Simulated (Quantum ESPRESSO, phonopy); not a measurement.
## MgS: free energy at 0 K against volume, fitted and tested on a withheld row

System: MgS, 1 Mg and 1 S in the cell, space group Fm-3m. From the study “Grüneisen parameters and expansion of MgS (Fm-3m)”.

Method: DFT PBE+D3(BJ), scalar-relativistic, plane waves, GBRV ultrasoft pseudopotentials (Quantum ESPRESSO 7.5). Settings shared by all rows: cutoff 45 Ry. The supercell is 9.1 Å across at its narrowest and was not tested against a larger one: only its own wavevectors are exact, and acoustic branches between them, with the entropy at low temperature, can be off.

The table, with one value held back:

```
volume (Å³/atom)  free energy at 0 K (meV/atom)
          16.586                           7.07
          16.842                           2.75
          17.099                           0.58
          17.355                           0.36
          17.612                              ?
          17.953                           6.73
```

Fit the rows given and predict the free energy at 0 K at volume = 17.612 Å³/atom.

**Law.** Energy against volume follows the Birch–Murnaghan form, which is a polynomial in the Eulerian strain: second order (which fixes B′ at 4), a parabola in t = (V/17.355)^(−2/3) − 1. In symbols, E = c0 + c1 t + c2 t², with free energy at 0 K in meV/atom.

**Fit.** Least squares on 5 rows gives c0 = 0.35796, c1 = -73.0588 and c2 = 9508.51.

```
volume (Å³/atom)          t  computed    fit  computed − fit
          16.586   0.030676      7.07  7.064           0.006
          16.842   0.020205      2.75  2.763          -0.013
          17.099  0.0099563      0.58  0.573           0.007
          17.355          0      0.36  0.358           0.002
          17.953  -0.022331      6.73  6.731          -0.001
```

The slope vanishes at t = 0.003842, so the minimum lies at V = 17.355 × (1 + t)^(−3/2) = 17.26 Å³/atom. There B = V d²E/dV² = (4/9)(1 + t)² (d²E/dt²) / V = 79.1 GPa.

**Prediction.** At volume = 17.612 Å³/atom, t = -0.009752, so the law predicts 1.975 meV/atom. The computed value is 1.97 meV/atom, within one unit of its last digit of the prediction. The row lies between fitted rows, so this is an interpolation. The miss is of the size of the rounding of the printed values.

Measured cost of this study's runs, whether or not they are used above (PBE+D3(BJ), MgS, cutoff 45 Ry), on shared hosts:

| program | run | atoms | k-mesh | supercell | hardware | runs | wall time |
| --- | --- | --- | --- | --- | --- | --- | --- |
| Quantum ESPRESSO's pw.x | SCF | 2 | 6×6×6 | – | 4 MPI ranks of Intel Xeon 6975P-C (Granite Rapids) | 1 | 2.2 s |
| Quantum ESPRESSO's pw.x | cell relaxation | 2 | 8×8×8 | – | 4 MPI ranks of Intel Xeon 6975P-C (Granite Rapids) | 1 | 8.2 s |
| Quantum ESPRESSO's pw.x | SCF | 2 | 8×8×8 | – | 4 MPI ranks of Intel Xeon 6975P-C (Granite Rapids) | 6 | 2.8 to 2.9 s each |
| Quantum ESPRESSO's ph.x | phonons by linear response | 2 | 8×8×8 | – | 4 MPI ranks of Intel Xeon 6975P-C (Granite Rapids) | 6 | 29 to 32 s each |
| Quantum ESPRESSO's pw.x | SCF | 54 in the unit cell | 2×2×2 | 3×3×3 | 2 MPI ranks of Intel Xeon 6975P-C (Granite Rapids) | 7 | 16 to 17 min each |
| Quantum ESPRESSO's d3hess.x | Hessian of the dispersion term | 2 | 8×8×8 | – | 1 thread of Intel Xeon 6975P-C (Granite Rapids) | 5 | 1.7 to 1.8 s each |

Each time is that of one step. Some steps read the files of earlier runs, which need not all be listed here.

[Logs are printed without paths, hosts, clocks, repeated set-up lines and the standing remarks that a program may print on its own settings, such as how far it seeks lower states.]

[Hosts, paths, dates, database ids (printed as entryN), source tags and the programs' standing remarks are cut or masked in the printed files.]

[A step with changed settings may run another functional than the one named; its input shows which.]
